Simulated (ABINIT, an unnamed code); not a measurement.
# LiH2N (P-42_1m): G0W0 on several meshes in ABINIT, part 2 of 2

Wanted: mesh dependence and cost of G0W0 for LiH2N (P-42_1m).

ABINIT 10.8.3; LDA and many-body steps on it, plane waves. Known limits of the many-body steps: not at the basis limit; coarse k mesh.

So far. Step 4 (4×4×2): The gap on the mesh goes from 3.31 eV to 5.56 eV, a correction of +2.26 eV. Step 5 (Empty states on the mesh, 2×2×2 mesh, 53 bands): On this mesh the gap is 3.308 eV.

## 7. 2×2×2

This step: G0W0 on LDA, plane waves, norm-conserving pseudopotentials.

File run.abi:

```
acell 3*1.0 Angstrom
rprim 
  3.549629640000 0.000000000000 0.000000000000
  0.000000000000 3.549629640000 0.000000000000
  0.000000000000 0.000000000000 4.747717750000
ntypat 3
znucl 3 1 7
natom 8
typat 1 1 2 2 2 2 3 3
xred 
  0.500000000000 0.500000000000 0.000000000000
  0.000000000000 0.000000000000 0.000000000000
  0.155680380000 0.655680380000 0.640877360000
  0.344319620000 0.155680380000 0.359122640000
  0.844319620000 0.344319620000 0.640877360000
  0.655680380000 0.844319620000 0.359122640000
  0.000000000000 0.500000000000 0.780522380000
  0.500000000000 0.000000000000 0.219477620000
pp_dirpath "pseudos"
pseudos "Li.upf, H.upf, N.upf"
ecut 36
ngkpt 2 2 2
nshiftk 1
shiftk 0 0 0
kptopt 1
chksymbreak 0
istwfk *1
occopt 1
irdwfk 1
optdriver 4
nband 49
gwcalctyp 0
ecutsigx 36
symsigma 1
nkptgw 1
kptgw 
  0.0000000000 0.0000000000 0.0000000000
bdgw 
  9 12
ecuteps 4.2
irdscr 1
ppmodel 1
indata_prefix "in"
outdata_prefix "out"
tmpdata_prefix "tmp"
```

Started as:

```console
$ OMP_NUM_THREADS=1 mpirun -n 4 abinit run.abi > log
```

Numbers of over 12 decimals in the logs are rounded to 6 here.

Output:

```text
.Version 10.8.3 of ABINIT. v10.8.2 released Aug 2026.

 Symmetries : space group P-4 2_1 m (#113); Bravais tP (primitive tetrag.)
[... echo of the input left out ...]
== DATASET  1 ==================================================================
-   mpi_nproc: 4, omp_nthreads: 1 (-1 if OMP is not activated)

--- !DatasetInfo
iteration_state: {dtset: 1, }
dimensions: {natom: 8, nkpt: 6, mband: 49, nsppol: 1, nspinor: 1, nspden: 1, mpw: 4184, }
cutoff_energies: {ecut:  36.0, pawecutdg:  -1.0, }
electrons: {nelect:   2.00000000E+01, charge:   0.00000000E+00, occopt:   1.00000000E+00, tsmear:   1.00000000E-02, }

 SIGMA: Calculation of the GW corrections

 Based on a program developped by R.W. Godby, V. Olevano, G. Onida, and L. Reining.
 Incorporated in ABINIT by V. Olevano, G.-M. Rignanese, and M. Torrent.
.Using double precision arithmetic ; gwpc =  8

[... cell and pseudopotentials left out ...]
--------------------------------------------------------------------------------

 ==== K-mesh for the wavefunctions ====
 Number of points in the irreducible wedge :     6
[... list of points left out ...]
 Together with  8 symmetry operations and time-reversal symmetry
 yields     8 points in the full Brillouin Zone.

 ==== Q-mesh for screening function ====
 Number of points in the irreducible wedge :     6
[... list of points left out ...]
 Together with  8 symmetry operations and time-reversal symmetry
 yields     8 points in the full Brillouin Zone.

 vcoul_init : cutoff-mode = AUXILIARY_FUNCTION
 q-points for optical limit:   1
     1)      0.000010    0.000020    0.000030
 setmesh: FFT mesh size selected  =    40x   40x   50
          total number of points  =        80000

 Number of electrons calculated from density =   20.0000; Expected =   20.0000
[...]
number of k-points in IBZ                           6
 number of q-points in IBZ                           6
 number of symmetry operations                       8
 number of k-points in BZ                            8
 number of q-points in BZ                            8
 number of frequencies for dSigma/dE                 9
 frequency step for dSigma/dE [eV]                0.25
 number of omega for Sigma on real axis              0
 max omega for Sigma on real axis  [eV]           0.00
 zcut for avoiding poles [eV]                     0.10

 EPSILON^-1 parameters (SCR file):
 dimension of the eps^-1 matrix on file            157
 dimension of the eps^-1 matrix used               157
 number of plane-waves for wavefunctions          4173
 number of bands                                    49
 number of q-points in IBZ                           6
 number of frequencies                               2
 number of real frequencies                          1
 number of imag frequencies                          1

 matrix elements of self-energy operator (all in [eV])

 Perturbative Calculation

--- !SelfEnergy_ee
iteration_state: {dtset: 1, }
kpoint     : [   0.000,    0.000,    0.000, ]
spin       : 1
KS_gap     :    3.308
QP_gap     :    5.494
Delta_QP_KS:    2.186
data: !SigmaeeData |
     Band     E0 <VxcDFT>   SigX SigC(E0)      Z dSigC/dE  Sig(E)    E-E0       E
        9  -0.200 -15.878 -20.189   3.557   0.795  -0.258 -16.477  -0.599  -0.799
       10  -0.200 -15.878 -20.189   3.557   0.795  -0.258 -16.477  -0.599  -0.799
       11   3.108 -10.289  -5.393  -3.012   0.842  -0.187  -8.703   1.587   4.695
       12   4.922  -7.755  -2.832  -3.192   0.855  -0.169  -6.274   1.480   6.402

== END DATASET(S) ==============================================================
================================================================================

 -outvars: echo values of variables after computation  --------
           etotal      0.0000000000E+00
            nband          49
             nkpt           6
          spgroup         113
 [... the other variables as echoed above ...]

 Calculation completed.
```

This step gave:

- G0W0 gap on the points computed: 5.494 eV
- starting gap on the mesh: 3.308 eV
- k of the valence top: 0, 0, 0
- k of the conduction bottom: 0, 0, 0
- Z at the valence top: 0.795
- Z at the conduction bottom: 0.842
- least direct G0W0 gap on the computed points: 5.494 eV

Against G0W0 in ABINIT (4×4×2 mesh, 49 bands, screening to 114.3 eV, Godby-Needs plasmon pole), the gap moves by −0.070 eV.

## 8. Empty states on the mesh, 4×4×4 mesh, 53 bands

This step: DFT, LDA, plane waves, norm-conserving pseudopotentials.

run.abi, as its differences from that of step 7:

```diff
@@ -21,3 +21,3 @@
 ecut 36
-ngkpt 2 2 2
+ngkpt 4 4 4
 nshiftk 1
@@ -26,18 +26,10 @@
 chksymbreak 0
+iscf -2
+irdden 1
 istwfk *1
-occopt 1
-irdwfk 1
-optdriver 4
-nband 49
-gwcalctyp 0
-ecutsigx 36
-symsigma 1
-nkptgw 1
-kptgw 
-  0.0000000000 0.0000000000 0.0000000000
-bdgw 
-  9 12
-ecuteps 4.2
-irdscr 1
-ppmodel 1
+nband 53
+nbdbuf 4
+tolwfr 1e-09
+nstep 60
+prtvol 0
 indata_prefix "in"
```

Output:

```text
.Version 10.8.3 of ABINIT. v10.8.2 released Aug 2026.

 Symmetries : space group P-4 2_1 m (#113); Bravais tP (primitive tetrag.)
[... echo of the input left out ...]
== DATASET  1 ==================================================================
-   mpi_nproc: 4, omp_nthreads: 1 (-1 if OMP is not activated)

--- !DatasetInfo
iteration_state: {dtset: 1, }
dimensions: {natom: 8, nkpt: 18, mband: 53, nsppol: 1, nspinor: 1, nspden: 1, mpw: 4184, }
cutoff_energies: {ecut:  36.0, pawecutdg:  -1.0, }
[...]
0.89028    0.94699    1.07653    1.08137    1.08137    1.14777    1.14777    1.15743
   1.19181    1.30541    1.31535    1.31535    1.41029    1.42401    1.44295    1.44295
   1.47861    1.51157    1.56341    1.56341    1.60231
 prteigrs : prtvol=0 or 1, do not print more k-points.

== END DATASET(S) ==============================================================
================================================================================

 -outvars: echo values of variables after computation  --------
            nband          53
             nkpt          18
          spgroup         113
 [... the other variables as echoed above ...]

 Calculation completed.
```

This step gave:

```
gap                                                           : 3.308 eV
k of the valence top                                          : 0, 0, 0
k of the conduction bottom                                    : 0, 0, 0
least direct gap                                              : 3.308 eV
k points computed                                             : 18
lowest point of the top converged band, above the valence top : 36.67 eV
```

On this mesh the gap is 3.308 eV.

## 9. Screening, 4×4×4 mesh, 49 bands, screening to 114.3 eV

This step: RPA screening on LDA, plane waves, norm-conserving pseudopotentials.

run.abi, as its differences from that of step 8:

```diff
@@ -26,10 +26,11 @@
 chksymbreak 0
-iscf -2
-irdden 1
 istwfk *1
-nband 53
-nbdbuf 4
-tolwfr 1e-09
-nstep 60
-prtvol 0
+occopt 1
+irdwfk 1
+optdriver 3
+nband 49
+ecuteps 4.2
+inclvkb 2
+awtr 1
+symchi 1
 indata_prefix "in"
```

Output:

```text
.Version 10.8.3 of ABINIT. v10.8.2 released Aug 2026.

 Symmetries : space group P-4 2_1 m (#113); Bravais tP (primitive tetrag.)
[... echo of the input left out ...]
== DATASET  1 ==================================================================
-   mpi_nproc: 4, omp_nthreads: 1 (-1 if OMP is not activated)

--- !DatasetInfo
iteration_state: {dtset: 1, }
dimensions: {natom: 8, nkpt: 18, mband: 49, nsppol: 1, nspinor: 1, nspden: 1, mpw: 4184, }
cutoff_energies: {ecut:  36.0, pawecutdg:  -1.0, }
[...]
--------------------------------------------------------------------------------
[... chi0 elements left out ...]
 For q-point:  0.000010 0.000020 0.000030
  dielectric constant =   2.7860
  dielectric constant without local fields =   3.1002

  Average fulfillment of the sum rule on Im[epsilon] for q-point    1 :     49.33  [%]
[... wings left out ...]
  q-point number  2        q = ( 0.250000, 0.000000, 0.000000) [r.l.u.]
--------------------------------------------------------------------------------
[... chi0 elements left out ...]
  Average fulfillment of the sum rule on Im[epsilon] for q-point    2 :     64.72  [%]

 [... 16 further q-points ...]
```

This step gave:

```
ε∞ with local fields, on this mesh, along the program's q direction : 2.786
the same without local fields                                       : 3.100
plasma frequency                                                    : 21.47 eV
plane waves in the screening matrix                                 : 157
```

## 10. 4×4×4

This step: G0W0 on LDA, plane waves, norm-conserving pseudopotentials.

run.abi, as its differences from that of step 9:

```diff
@@ -29,8 +29,15 @@
 irdwfk 1
-optdriver 3
+optdriver 4
 nband 49
+gwcalctyp 0
+ecutsigx 36
+symsigma 1
+nkptgw 1
+kptgw 
+  0.0000000000 0.0000000000 0.0000000000
+bdgw 
+  9 12
 ecuteps 4.2
-inclvkb 2
-awtr 1
-symchi 1
+irdscr 1
+ppmodel 1
 indata_prefix "in"
```

Output:

```text
.Version 10.8.3 of ABINIT. v10.8.2 released Aug 2026.

 Symmetries : space group P-4 2_1 m (#113); Bravais tP (primitive tetrag.)
[... echo of the input left out ...]
== DATASET  1 ==================================================================
-   mpi_nproc: 4, omp_nthreads: 1 (-1 if OMP is not activated)

--- !DatasetInfo
iteration_state: {dtset: 1, }
dimensions: {natom: 8, nkpt: 18, mband: 49, nsppol: 1, nspinor: 1, nspden: 1, mpw: 4184, }
cutoff_energies: {ecut:  36.0, pawecutdg:  -1.0, }
[...]
10  -0.200 -15.853 -20.348   3.441   0.795  -0.259 -16.691  -0.838  -1.038
       11   3.108 -10.318  -5.683  -2.906   0.845  -0.184  -8.858   1.460   4.568
       12   4.922  -7.800  -3.060  -3.120   0.858  -0.165  -6.410   1.390   6.312

== END DATASET(S) ==============================================================
================================================================================

 -outvars: echo values of variables after computation  --------
           etotal      0.0000000000E+00
            nband          49
             nkpt          18
          spgroup         113
 [... the other variables as echoed above ...]

 Calculation completed.
```

This step gave:

| Item | Value |
| --- | --- |
| G0W0 gap on the points computed | 5.606 eV |
| starting gap on the mesh | 3.308 eV |
| k of the valence top | 0, 0, 0 |
| k of the conduction bottom | 0, 0, 0 |
| least direct G0W0 gap on the computed points | 5.606 eV |

Against G0W0 in ABINIT (4×4×2 mesh, 49 bands, screening to 114.3 eV, Godby-Needs plasmon pole), the gap moves by +0.042 eV.

## 11. Side by side

| run | mesh | bands | screening cutoff (eV) | DFT gap (eV) | gap on the mesh (eV) | direct (eV) | ε∞ used |
| --- | --- | --- | --- | --- | --- | --- | --- |
| 4×4×2 | 4×4×2 | 49 | 114.3 | 3.308 | 5.564 | 5.564 | 2.79 |
| 2×2×2 | 2×2×2 | 49 | 114.3 | 3.308 | 5.494 | 5.494 | 3.13 |
| 4×4×4 | 4×4×4 | 49 | 114.3 | 3.308 | 5.606 | 5.606 | 2.79 |

## 12. Outcome

```json
{
 "4×4×2": "5.564 eV",
 "2×2×2": "5.494 eV",
 "4×4×4": "5.606 eV",
 "known limits": "not at the basis limit; coarse k mesh"
}
```

In words: 2×2×2: −0.070 eV against 4×4×2. 4×4×4: +0.042 eV against 4×4×2. Bands and cutoff are finite, so the gap is not at the basis limit. The miss can reach some tenths of an eV and take either sign; the mesh is an error of its own. In the G0W0 runs levels were corrected at 1 k point alone, so a gap called «on the mesh» is the least over those, and an edge elsewhere would be missed. The 4×4×2 mesh is coarse for this cell, which bears on the long-range parts of exchange and screening.

[Paths, hosts, dates, memory and timing lines, banners, echoed tables and standing remarks are left out of the program output.]

[Logs are printed without paths, hosts, clocks, repeated set-up lines and the standing remarks that a program may print on its own settings, such as how far it seeks lower states.]

[Runs of the session that timed out or met a known fault of the program may be left out.]

[Hosts, paths, dates, database ids (printed as entryN), source tags and the programs' standing remarks are cut or masked in the printed files.]

[G0W0 gaps are taken among the corrected bands and points alone; a level outside them can change the order at an edge.]

[Where the unnamed code stands beside ABINIT at settings called matched, ABINIT's density can come from a denser mesh and the files from another edition; pairs whose starting gaps differed by over 0.03 eV were left out, so agreement reads better than it is.]
